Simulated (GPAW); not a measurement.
Two runs on BaS (Fm-3m).

```xyz
2
Lattice="0.0000 3.1938 3.1937 3.1937 0.0000 3.1937 3.1937 3.1938 0.0000" Properties=species:S:1:pos:R:3 pbc="T T T"
Ba    0.0000    0.0000    0.0000
S     3.1937    3.1937    3.1937
```

The cell and positions come from the Crystallography Open Database and are kept as given unless a step says otherwise. Spin-orbit coupling is left out unless a run names it.

The first (GPAW, G0W0 on PBE, PAW, 4×4×4 mesh, 271 bands, screening to 150 eV, Godby-Needs plasmon pole) moved the gap on the mesh from 2.13 eV to 3.45 eV.

What gap does the second give (GPAW, G0W0 with rALDA vertex on PBE, PAW, 4×4×4 mesh, 126 bands, screening to 90 eV, Godby-Needs plasmon pole)?

3.45 eV, that is −0.004 eV from the first. 

These stock PAW sets were not made for GW.

In the G0W0 with rALDA vertex run levels were corrected at 2 k points alone, so a gap called «on the mesh» is the least over those, and an edge elsewhere would be missed.

Wall times in the study that this comes from, which may hold more runs than are used here (GPAW, PBE, BaS, 2 atoms, k-mesh 4×4×4, cutoff 450 eV), all on 4 MPI ranks of Intel Xeon Platinum 8259CL at 2.50GHz (Skylake/Cascade Lake), shared host:

| run | bands | screening cutoff | frequencies | wall time |
| --- | --- | --- | --- | --- |
| states at fixed density | 281 | – | – | 12 s |
| GW | 271 | 150 eV | plasmon pole | 15 min |
| GW | 126 | 90 eV | plasmon pole | 2.6 min |

Each time is that of one step. Some steps read the files of earlier runs, which need not all be listed here.

[Paths, hosts, dates, memory and timing lines, banners, echoed tables and standing remarks are left out of the program output.]

[Logs are printed without paths, hosts, clocks, repeated set-up lines and the standing remarks that a program may print on its own settings, such as how far it seeks lower states.]

[Runs of the session that timed out or met a known fault of the program may be left out.]

[Hosts, paths, dates, database ids (printed as entryN), source tags and the programs' standing remarks are cut or masked in the printed files.]
